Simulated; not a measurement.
# Local environments in amorphous Si0.7Ge0.3 (77 atoms)

Density of this cell: 3.20 g/cm³. The cell holds 77 atoms: 54 Si and 23 Ge. Cell: a = 11.826 Å, b = 11.826 Å, c = 11.826 Å, α = 90.0°, β = 90.0°, γ = 90.0°. 77 atoms (54 Si, 23 Ge) placed at random at 3.2 g/cm³, melted at 3500 K for 10 ps at fixed volume with the Tersoff potential (Tersoff, Phys. Rev. B 39, 5566 (1989)). Quenched from 3500 K to 500 K at 20 K/ps and fixed volume, annealed at 1200 K for 50 ps, held 5 ps, then minimised at fixed cell.

Computed with an electronic-structure code: Kohn-Sham DFT, PBE, PAW (set soft_2), plane waves; cutoff 420 eV, Γ point, fermi-dirac smearing of 0.025 eV. Geometry: the geometry as built.

The whole cell was solved; only parts of it are printed.

A closer look about Si1, which has 5 bonded neighbours where the commonest count for Si is 4: 34 atoms, nearest first, numbered in the order of the input, with positions taken from that point.

| atom | x | y | z | distance (Å) | bonds | Löwdin charge (e) | Fx | Fy | Fz (eV/Å) |
| --- | --- | --- | --- | --- | --- | --- | --- | --- | --- |
| Si1 | 0.00 | 0.00 | 0.00 | 0.00 | 5 | 0.04 | -0.19 | -0.12 | 0.53 |
| Si21 | -1.78 | -0.69 | -1.49 | 2.42 | 4 | 0.08 | 0.34 | -0.64 | -0.19 |
| Ge62 | 0.78 | -1.81 | 1.52 | 2.49 | 4 | -0.05 | 0.20 | -0.36 | -0.12 |
| Si33 | -1.06 | 1.37 | 1.82 | 2.51 | 4 | 0.07 | -0.04 | 0.06 | -0.05 |
| Si48 | 1.89 | -0.60 | -1.58 | 2.53 | 4 | 0.14 | 0.38 | 0.40 | -0.78 |
| Ge56 | 0.64 | 2.28 | -0.93 | 2.54 | 4 | -0.01 | -0.30 | -0.12 | -0.43 |
| Ge66 | -1.93 | 1.36 | -2.65 | 3.55 | 4 | -0.01 | -0.23 | -0.41 | -0.30 |
| Si14 | 1.12 | -0.47 | 3.60 | 3.80 | 4 | 0.10 | -0.31 | -0.15 | 0.35 |
| Si26 | -3.24 | 1.76 | 1.01 | 3.82 | 4 | 0.07 | 0.26 | 0.23 | -0.01 |
| Si25 | 0.41 | 1.91 | -3.36 | 3.88 | 5 | 0.04 | 0.17 | 0.21 | 0.29 |
| Si12 | 2.92 | 2.65 | -0.39 | 3.96 | 4 | 0.06 | 0.59 | -0.33 | 0.18 |
| Ge70 | 2.25 | -2.97 | -1.58 | 4.05 | 4 | -0.03 | -0.05 | -0.21 | -0.11 |
| Ge64 | -0.86 | -1.97 | -3.46 | 4.07 | 5 | -0.05 | -0.15 | 0.29 | 0.51 |
| Si49 | -0.63 | -3.86 | 1.20 | 4.09 | 4 | 0.04 | -0.10 | -0.15 | -0.16 |
| Si36 | 1.29 | -0.35 | -3.91 | 4.14 | 5 | 0.06 | -0.01 | 0.09 | 0.05 |
| Si17 | 2.67 | -3.16 | 0.76 | 4.20 | 4 | 0.09 | -0.28 | 0.22 | 0.27 |
| Si28 | -2.91 | 2.87 | -1.04 | 4.22 | 4 | 0.05 | -0.28 | 0.19 | -0.15 |
| Si40 | -0.64 | 3.87 | 1.64 | 4.25 | 5 | 0.00 | 0.00 | 0.10 | 0.21 |
| Si42 | 3.96 | 0.68 | -1.42 | 4.26 | 5 | 0.04 | -0.28 | 0.00 | 0.42 |
| Ge55 | -1.14 | 0.47 | 4.29 | 4.47 | 5 | -0.06 | 0.35 | 0.07 | -0.27 |
| Si47 | -0.97 | 4.32 | -0.75 | 4.49 | 5 | 0.02 | 0.02 | -0.03 | -0.41 |
| Ge71 | -4.46 | -0.22 | 0.83 | 4.54 | 4 | 0.00 | -0.34 | 0.11 | 0.04 |
| Si32 | 3.90 | 1.93 | 1.72 | 4.67 | 4 | 0.08 | -0.02 | -0.04 | -0.61 |
| Ge60 | 2.54 | 1.56 | 3.65 | 4.71 | 4 | -0.01 | 0.27 | 0.14 | -0.26 |
| Si13 | 0.23 | -3.98 | -2.57 | 4.74 | 4 | 0.07 | -0.29 | -0.14 | 0.37 |
| Ge65 | -4.38 | -1.10 | -1.48 | 4.75 | 5 | -0.01 | -0.33 | 0.02 | -0.22 |
| Si50 | -3.78 | -1.62 | 2.62 | 4.87 | 3 | 0.11 | 0.38 | -0.18 | 0.60 |
| Si39 | 1.00 | 3.46 | 3.41 | 4.96 | 4 | 0.05 | -0.01 | -0.04 | 0.17 |
| Si45 | -2.43 | -3.51 | 2.61 | 5.01 | 4 | 0.05 | 0.00 | -0.32 | 0.02 |
| Si41 | 4.96 | 0.06 | 0.73 | 5.01 | 4 | 0.06 | -0.21 | 0.01 | 0.18 |
| Si7 | -1.11 | -5.02 | -0.91 | 5.23 | 4 | 0.05 | 0.16 | 0.34 | -0.21 |
| Si38 | -0.71 | 4.11 | -3.16 | 5.23 | 4 | 0.11 | 0.04 | -0.12 | 0.11 |
| Ge58 | -3.39 | -2.62 | -3.20 | 5.35 | 4 | 0.06 | 0.40 | 0.14 | -0.03 |
| Si53 | 4.71 | -2.20 | 1.32 | 5.36 | 4 | 0.03 | 0.04 | 0.19 | -0.34 |

The column of bonds counts only the pairs Si-Si within 2.83 Å, Si-Ge within 2.93 Å, Ge-Ge within 2.98 Å; other neighbours, such as metal atoms beside each other in a compound, aren't counted, and periodic images can show an atom twice.

A closer look about Si48, which bears the longest force: 46 atoms, nearest first, numbered in the order of the input, with positions taken from that point.

| atom | x | y | z | distance (Å) | bonds | Löwdin charge (e) | Fx | Fy | Fz (eV/Å) |
| --- | --- | --- | --- | --- | --- | --- | --- | --- | --- |
| Si48 | 0.00 | 0.00 | 0.00 | 0.00 | 4 | 0.14 | 0.38 | 0.40 | -0.78 |
| Ge70 | 0.36 | -2.37 | -0.01 | 2.40 | 4 | -0.03 | -0.05 | -0.21 | -0.11 |
| Si36 | -0.60 | 0.25 | -2.34 | 2.43 | 5 | 0.06 | -0.01 | 0.09 | 0.05 |
| Si42 | 2.07 | 1.28 | 0.16 | 2.44 | 5 | 0.04 | -0.28 | 0.00 | 0.42 |
| Si1 | -1.89 | 0.60 | 1.58 | 2.53 | 5 | 0.04 | -0.19 | -0.12 | 0.53 |
| Ge56 | -1.25 | 2.88 | 0.65 | 3.20 | 4 | -0.01 | -0.30 | -0.12 | -0.43 |
| Ge76 | 2.07 | 0.62 | -2.47 | 3.28 | 5 | 0.00 | 0.07 | 0.09 | 0.15 |
| Si25 | -1.48 | 2.51 | -1.78 | 3.41 | 5 | 0.04 | 0.17 | 0.21 | 0.29 |
| Ge62 | -1.11 | -1.21 | 3.10 | 3.51 | 4 | -0.05 | 0.20 | -0.36 | -0.12 |
| Si17 | 0.78 | -2.56 | 2.34 | 3.55 | 4 | 0.09 | -0.28 | 0.22 | 0.27 |
| Ge64 | -2.75 | -1.37 | -1.88 | 3.60 | 5 | -0.05 | -0.15 | 0.29 | 0.51 |
| Si12 | 1.02 | 3.25 | 1.19 | 3.61 | 4 | 0.06 | 0.59 | -0.33 | 0.18 |
| Si21 | -3.67 | -0.09 | 0.08 | 3.67 | 4 | 0.08 | 0.34 | -0.64 | -0.19 |
| Si13 | -1.66 | -3.38 | -0.99 | 3.89 | 4 | 0.07 | -0.29 | -0.14 | 0.37 |
| Si41 | 3.07 | 0.66 | 2.31 | 3.90 | 4 | 0.06 | -0.21 | 0.01 | 0.18 |
| Si51 | 2.47 | -3.02 | -0.96 | 4.02 | 4 | 0.09 | 0.11 | 0.11 | 0.35 |
| Si53 | 2.82 | -1.60 | 2.90 | 4.35 | 4 | 0.03 | 0.04 | 0.19 | -0.34 |
| Si20 | 2.80 | -1.73 | -2.91 | 4.39 | 4 | 0.05 | 0.20 | -0.09 | -0.10 |
| Ge66 | -3.82 | 1.96 | -1.07 | 4.43 | 4 | -0.01 | -0.23 | -0.41 | -0.30 |
| Si32 | 2.01 | 2.53 | 3.30 | 4.61 | 4 | 0.08 | -0.02 | -0.04 | -0.61 |
| Si27 | 4.33 | 1.42 | -1.12 | 4.69 | 5 | 0.01 | 0.20 | 0.16 | -0.11 |
| Si35 | -0.34 | -0.98 | -4.58 | 4.70 | 4 | 0.03 | -0.49 | 0.07 | 0.13 |
| Si4 | 3.99 | -2.45 | 0.90 | 4.76 | 4 | 0.05 | -0.07 | -0.13 | 0.34 |
| Si33 | -2.95 | 1.97 | 3.39 | 4.91 | 4 | 0.07 | -0.04 | 0.06 | -0.05 |
| Si49 | -2.52 | -3.26 | 2.78 | 4.97 | 4 | 0.04 | -0.10 | -0.15 | -0.16 |
| Ge59 | -0.21 | 3.54 | -3.58 | 5.04 | 4 | 0.01 | -0.01 | 0.09 | 0.30 |
| Si22 | 1.79 | 2.34 | -4.32 | 5.23 | 4 | 0.08 | 0.04 | -0.11 | -0.21 |
| Si14 | -0.77 | 0.13 | 5.18 | 5.24 | 4 | 0.10 | -0.31 | -0.15 | 0.35 |
| Si7 | -3.00 | -4.42 | 0.66 | 5.39 | 4 | 0.05 | 0.16 | 0.34 | -0.21 |
| Ge67 | -2.83 | -1.22 | -4.45 | 5.41 | 4 | 0.00 | 0.19 | 0.26 | 0.30 |
| Ge65 | 5.56 | -0.50 | 0.10 | 5.58 | 5 | -0.01 | -0.33 | 0.02 | -0.22 |
| Si38 | -2.60 | 4.71 | -1.58 | 5.61 | 4 | 0.11 | 0.04 | -0.12 | 0.11 |
| Si52 | 1.59 | -2.36 | -4.87 | 5.64 | 4 | 0.06 | 0.08 | 0.21 | 0.12 |
| Ge60 | 0.65 | 2.16 | 5.23 | 5.70 | 4 | -0.01 | 0.27 | 0.14 | -0.26 |
| Ge73 | 0.97 | -4.93 | 2.78 | 5.74 | 4 | -0.01 | 0.03 | 0.05 | -0.02 |
| Si47 | -2.86 | 4.92 | 0.83 | 5.75 | 5 | 0.02 | 0.02 | -0.03 | -0.41 |
| Si19 | 1.61 | 5.52 | 0.87 | 5.81 | 4 | 0.04 | 0.50 | -0.01 | -0.17 |
| Ge58 | -5.28 | -2.02 | -1.63 | 5.88 | 4 | 0.06 | 0.40 | 0.14 | -0.03 |
| Si28 | -4.80 | 3.47 | 0.54 | 5.95 | 4 | 0.05 | -0.28 | 0.19 | -0.15 |
| Ge72 | 2.10 | -5.43 | -1.33 | 5.97 | 4 | -0.01 | -0.28 | -0.13 | 0.06 |
| Si10 | -1.69 | -5.17 | -2.53 | 5.99 | 4 | 0.03 | -0.02 | 0.23 | -0.15 |
| Ge71 | 5.48 | 0.38 | 2.41 | 6.00 | 4 | 0.00 | -0.34 | 0.11 | 0.04 |
| Si40 | -2.53 | 4.47 | 3.21 | 6.06 | 5 | 0.00 | 0.00 | 0.10 | 0.21 |
| Si24 | 4.80 | 3.74 | -0.32 | 6.09 | 4 | 0.03 | 0.36 | -0.19 | 0.08 |
| Si26 | -5.13 | 2.36 | 2.58 | 6.21 | 4 | 0.07 | 0.26 | 0.23 | -0.01 |
| Ge65 | -6.27 | -0.50 | 0.10 | 6.29 | 5 | -0.01 | -0.33 | 0.02 | -0.22 |

The column of bonds counts only the pairs Si-Si within 2.83 Å, Si-Ge within 2.93 Å, Ge-Ge within 2.98 Å; other neighbours, such as metal atoms beside each other in a compound, aren't counted, and periodic images can show an atom twice.

Local excerpt of 34 atoms (numbers count through the whole input) about Si37, whose charge lies farthest from its element's mean; x, y, z are measured from there.

| atom | x | y | z | distance (Å) | bonds | Löwdin charge (e) | Fx | Fy | Fz (eV/Å) |
| --- | --- | --- | --- | --- | --- | --- | --- | --- | --- |
| Si37 | 0.00 | 0.00 | 0.00 | 0.00 | 4 | 0.16 | 0.35 | -0.14 | -0.08 |
| Si5 | -0.11 | 0.32 | -2.30 | 2.32 | 4 | 0.03 | 0.13 | -0.17 | -0.15 |
| Si6 | 0.76 | -2.17 | 0.48 | 2.35 | 4 | 0.08 | -0.09 | 0.60 | 0.23 |
| Ge57 | -2.04 | 0.52 | 1.20 | 2.42 | 3 | -0.02 | -0.16 | -0.13 | -0.18 |
| Si31 | 2.09 | 1.38 | 0.24 | 2.52 | 5 | 0.01 | 0.46 | 0.07 | -0.36 |
| Si8 | 0.49 | -1.30 | 2.70 | 3.04 | 4 | 0.07 | -0.10 | 0.25 | -0.20 |
| Ge77 | 1.48 | 1.02 | 2.55 | 3.12 | 4 | 0.00 | -0.22 | -0.45 | 0.34 |
| Si2 | 1.58 | 1.92 | -2.13 | 3.27 | 4 | 0.04 | 0.10 | -0.09 | 0.29 |
| Ge69 | -2.23 | 1.02 | -2.97 | 3.85 | 4 | 0.00 | 0.11 | -0.06 | 0.38 |
| Ge55 | 3.08 | -2.29 | -0.58 | 3.88 | 5 | -0.06 | 0.35 | 0.07 | -0.27 |
| Si23 | 3.93 | -0.15 | 0.28 | 3.94 | 4 | 0.07 | -0.46 | 0.23 | -0.36 |
| Si3 | -0.61 | -3.99 | -0.17 | 4.04 | 4 | 0.00 | -0.08 | -0.11 | -0.19 |
| Si29 | -1.74 | 1.74 | 3.27 | 4.09 | 4 | 0.10 | 0.18 | -0.18 | 0.26 |
| Si26 | 0.98 | -1.00 | -3.87 | 4.11 | 4 | 0.07 | 0.26 | 0.23 | -0.01 |
| Ge63 | 0.18 | 3.06 | 2.87 | 4.19 | 4 | -0.01 | -0.01 | 0.32 | -0.10 |
| Si22 | -3.93 | -1.03 | 1.05 | 4.20 | 4 | 0.08 | 0.04 | -0.11 | -0.21 |
| Si54 | 0.04 | 4.51 | 0.87 | 4.60 | 4 | 0.05 | 0.04 | 0.16 | 0.08 |
| Si33 | 3.16 | -1.40 | -3.06 | 4.61 | 4 | 0.07 | -0.04 | 0.06 | -0.05 |
| Si15 | -1.28 | 4.34 | -1.16 | 4.67 | 4 | 0.06 | 0.11 | 0.11 | -0.11 |
| Ge61 | -3.19 | 2.95 | -1.72 | 4.67 | 4 | 0.00 | 0.04 | -0.11 | 0.01 |
| Si44 | 0.33 | 3.84 | -2.82 | 4.78 | 4 | 0.05 | 0.09 | 0.37 | 0.11 |
| Si34 | 3.41 | 3.36 | 0.69 | 4.84 | 4 | 0.07 | -0.12 | -0.27 | -0.06 |
| Si27 | -1.39 | -1.95 | 4.25 | 4.88 | 5 | 0.01 | 0.20 | 0.16 | -0.11 |
| Si32 | -3.71 | -0.84 | -3.15 | 4.94 | 4 | 0.08 | -0.02 | -0.04 | -0.61 |
| Si50 | 0.44 | -4.38 | -2.25 | 4.94 | 3 | 0.11 | 0.38 | -0.18 | 0.60 |
| Si40 | 3.57 | 1.11 | -3.24 | 4.95 | 5 | 0.00 | 0.00 | 0.10 | 0.21 |
| Ge71 | -0.24 | -2.99 | -4.04 | 5.03 | 4 | 0.00 | -0.34 | 0.11 | 0.04 |
| Ge66 | 2.28 | -1.40 | 4.31 | 5.07 | 4 | -0.01 | -0.23 | -0.41 | -0.30 |
| Si24 | -0.92 | 0.38 | 5.06 | 5.16 | 4 | 0.03 | 0.36 | -0.19 | 0.08 |
| Si38 | 3.50 | 1.34 | 3.80 | 5.34 | 4 | 0.11 | 0.04 | -0.12 | 0.11 |
| Ge60 | -5.07 | -1.21 | -1.22 | 5.35 | 4 | -0.01 | 0.27 | 0.14 | -0.26 |
| Ge76 | -3.65 | -2.75 | 2.90 | 5.41 | 5 | 0.00 | 0.07 | 0.09 | 0.15 |
| Si39 | 5.22 | 0.69 | -1.46 | 5.47 | 4 | 0.05 | -0.01 | -0.04 | 0.17 |
| Si41 | -2.65 | -2.70 | -4.14 | 5.61 | 4 | 0.06 | -0.21 | 0.01 | 0.18 |

The column of bonds counts only the pairs Si-Si within 2.83 Å, Si-Ge within 2.93 Å, Ge-Ge within 2.98 Å; other neighbours, such as metal atoms beside each other in a compound, aren't counted, and periodic images can show an atom twice.

A closer look about Si15, picked at random: 46 atoms, nearest first, numbered in the order of the input, with positions taken from that point.

| atom | x | y | z | distance (Å) | bonds | Löwdin charge (e) | Fx | Fy | Fz (eV/Å) |
| --- | --- | --- | --- | --- | --- | --- | --- | --- | --- |
| Si15 | 0.00 | 0.00 | 0.00 | 0.00 | 4 | 0.06 | 0.11 | 0.11 | -0.11 |
| Si44 | 1.61 | -0.49 | -1.66 | 2.37 | 4 | 0.05 | 0.09 | 0.37 | 0.11 |
| Si16 | -1.12 | 2.14 | -0.05 | 2.41 | 4 | 0.07 | 0.22 | 0.25 | -0.13 |
| Ge61 | -1.91 | -1.38 | -0.56 | 2.42 | 4 | 0.00 | 0.04 | -0.11 | 0.01 |
| Si54 | 1.32 | 0.18 | 2.03 | 2.43 | 4 | 0.05 | 0.04 | 0.16 | 0.08 |
| Si45 | 3.06 | 1.22 | -1.10 | 3.47 | 4 | 0.05 | 0.00 | -0.32 | 0.02 |
| Ge75 | -3.29 | -0.62 | 1.38 | 3.62 | 4 | -0.01 | -0.22 | -0.44 | 0.09 |
| Si3 | 0.67 | 3.50 | 0.99 | 3.70 | 4 | 0.00 | -0.08 | -0.11 | -0.19 |
| Si50 | 1.72 | 3.11 | -1.09 | 3.71 | 3 | 0.11 | 0.38 | -0.18 | 0.60 |
| Si52 | -2.85 | 1.77 | 1.66 | 3.75 | 4 | 0.06 | 0.08 | 0.21 | 0.12 |
| Si11 | 0.62 | 2.20 | 2.99 | 3.76 | 4 | 0.06 | -0.12 | -0.27 | -0.46 |
| Si43 | 3.47 | 0.90 | 1.22 | 3.79 | 4 | 0.04 | -0.50 | -0.25 | -0.08 |
| Si53 | -1.63 | 2.52 | -2.39 | 3.83 | 4 | 0.03 | 0.04 | 0.19 | -0.34 |
| Si2 | 2.85 | -2.41 | -0.97 | 3.86 | 4 | 0.04 | 0.10 | -0.09 | 0.29 |
| Ge69 | -0.95 | -3.32 | -1.81 | 3.90 | 4 | 0.00 | 0.11 | -0.06 | 0.38 |
| Si9 | 0.66 | -0.38 | -3.86 | 3.93 | 4 | 0.05 | -0.18 | 0.20 | -0.08 |
| Si5 | 1.17 | -4.02 | -1.14 | 4.34 | 4 | 0.03 | 0.13 | -0.17 | -0.15 |
| Ge73 | -3.47 | -0.80 | -2.51 | 4.36 | 4 | -0.01 | 0.03 | 0.05 | -0.02 |
| Ge63 | 1.46 | -1.28 | 4.03 | 4.47 | 4 | -0.01 | -0.01 | 0.32 | -0.10 |
| Ge57 | -0.76 | -3.82 | 2.36 | 4.55 | 3 | -0.02 | -0.16 | -0.13 | -0.18 |
| Si20 | -1.64 | 2.40 | 3.62 | 4.65 | 4 | 0.05 | 0.20 | -0.09 | -0.10 |
| Si37 | 1.28 | -4.34 | 1.16 | 4.67 | 4 | 0.16 | 0.35 | -0.14 | -0.08 |
| Si31 | 3.37 | -2.96 | 1.39 | 4.70 | 5 | 0.01 | 0.46 | 0.07 | -0.36 |
| Si46 | -0.53 | -2.43 | -4.00 | 4.71 | 4 | 0.06 | -0.63 | -0.06 | 0.17 |
| Si4 | -0.45 | 1.68 | -4.39 | 4.72 | 4 | 0.05 | -0.07 | -0.13 | 0.34 |
| Si17 | -3.66 | 1.56 | -2.95 | 4.96 | 4 | 0.09 | -0.28 | 0.22 | 0.27 |
| Si34 | 4.68 | -0.98 | 1.85 | 5.13 | 4 | 0.07 | -0.12 | -0.27 | -0.06 |
| Si29 | -0.47 | -2.60 | 4.43 | 5.16 | 4 | 0.10 | 0.18 | -0.18 | 0.26 |
| Ge71 | 1.04 | 4.50 | -2.88 | 5.45 | 4 | 0.00 | -0.34 | 0.11 | 0.04 |
| Si30 | -5.34 | -1.35 | 0.44 | 5.52 | 4 | 0.07 | -0.09 | 0.15 | -0.28 |
| Si49 | 4.86 | 0.86 | -2.51 | 5.54 | 4 | 0.04 | -0.10 | -0.15 | -0.16 |
| Ge68 | -3.96 | -1.80 | 3.44 | 5.54 | 4 | 0.02 | 0.11 | 0.11 | -0.16 |
| Si19 | -2.83 | -2.18 | -4.42 | 5.69 | 4 | 0.04 | 0.50 | -0.01 | -0.17 |
| Ge77 | 2.76 | -3.32 | 3.71 | 5.69 | 4 | 0.00 | -0.22 | -0.45 | 0.34 |
| Ge58 | 2.10 | 2.10 | 4.91 | 5.74 | 4 | 0.06 | 0.40 | 0.14 | -0.03 |
| Ge67 | 4.55 | 2.90 | 2.09 | 5.79 | 4 | 0.00 | 0.19 | 0.26 | 0.30 |
| Si41 | -1.37 | 4.79 | -2.98 | 5.80 | 4 | 0.06 | -0.21 | 0.01 | 0.18 |
| Ge72 | -2.34 | -1.30 | 5.21 | 5.86 | 4 | -0.01 | -0.28 | -0.13 | 0.06 |
| Si6 | 2.03 | 5.32 | 1.64 | 5.92 | 4 | 0.08 | -0.09 | 0.60 | 0.23 |
| Si51 | -1.97 | 1.10 | 5.58 | 6.02 | 4 | 0.09 | 0.11 | 0.11 | 0.35 |
| Si35 | -4.79 | 3.14 | 1.95 | 6.05 | 4 | 0.03 | -0.49 | 0.07 | 0.13 |
| Si32 | -2.44 | -5.17 | -1.99 | 6.06 | 4 | 0.08 | -0.02 | -0.04 | -0.61 |
| Ge74 | 2.19 | -0.08 | -5.72 | 6.12 | 4 | 0.00 | 0.24 | -0.20 | 0.00 |
| Si18 | -5.76 | -1.07 | -1.85 | 6.15 | 4 | 0.10 | -0.30 | 0.06 | 0.34 |
| Si40 | 4.85 | -3.23 | -2.08 | 6.19 | 5 | 0.00 | 0.00 | 0.10 | 0.21 |
| Si7 | 4.38 | -0.30 | -4.63 | 6.38 | 4 | 0.05 | 0.16 | 0.34 | -0.21 |

The column of bonds counts only the pairs Si-Si within 2.83 Å, Si-Ge within 2.93 Å, Ge-Ge within 2.98 Å; other neighbours, such as metal atoms beside each other in a compound, aren't counted, and periodic images can show an atom twice.

Neighbours are counted within 2.83 Å (Si-Si), 2.93 Å (Si-Ge), 2.98 Å (Ge-Ge).

Length of the force by element and coordination:

| element | coordination | atoms | mean length of the force (eV/Å) | spread | least | most |
| --- | --- | --- | --- | --- | --- | --- |
| Ge | all | 23 | 0.369 | 0.141 | 0.0656 | 0.608 |
| Ge | 3 | 1 | 0.276 | 0 | 0.276 | 0.276 |
| Ge | 4 | 18 | 0.366 | 0.141 | 0.0656 | 0.608 |
| Ge | 5 | 4 | 0.407 | 0.148 | 0.189 | 0.604 |
| Si | all | 54 | 0.403 | 0.176 | 0.0876 | 0.952 |
| Si | 3 | 1 | 0.730 | 0 | 0.730 | 0.730 |
| Si | 4 | 45 | 0.399 | 0.174 | 0.0876 | 0.952 |
| Si | 5 | 8 | 0.387 | 0.161 | 0.101 | 0.587 |

Löwdin charges by element and coordination (they lack the spilled electrons, 0.040 e an atom on average):

| element | coordination | atoms | mean charge (e) | spread | least | most |
| --- | --- | --- | --- | --- | --- | --- |
| Ge | all | 23 | -0.0081 | 0.0252 | -0.0647 | 0.0643 |
| Ge | 3 | 1 | -0.0179 | 0 | -0.0179 | -0.0179 |
| Ge | 4 | 18 | -0.0027 | 0.0222 | -0.0457 | 0.0643 |
| Ge | 5 | 4 | -0.03 | 0.0283 | -0.0647 | 7.0e-4 |
| Si | all | 54 | 0.0599 | 0.0317 | -8.0e-4 | 0.162 |
| Si | 3 | 1 | 0.110 | 0 | 0.110 | 0.110 |
| Si | 4 | 45 | 0.0648 | 0.0294 | -8.0e-4 | 0.162 |
| Si | 5 | 8 | 0.0262 | 0.0181 | 0.0019 | 0.0555 |

The quench rate of 20 K/ps is many orders above laboratory rates, so the cell is likely richer in defects and strain than a real sample. The network of bonds at the start is that of the classical potential that made the cell, and needn't be the one that DFT or experiment would give. Only the Γ point is sampled, in a cell whose shortest periodic width is 12 Å, which is coarse for a cell with partly filled levels. The Löwdin charges lack the electrons that the projection spills, 0.040 e an atom on average.

Run time: 27 s on 4 threads of Arm Neoverse V1, shared host (SCF and DOS, PBE, Si54Ge23, 77 atoms, k-mesh 1×1×1, cutoff 420 eV).

[Hosts, paths, dates, database ids (printed as entryN), source tags and the programs' standing remarks are cut or masked in the printed files.]
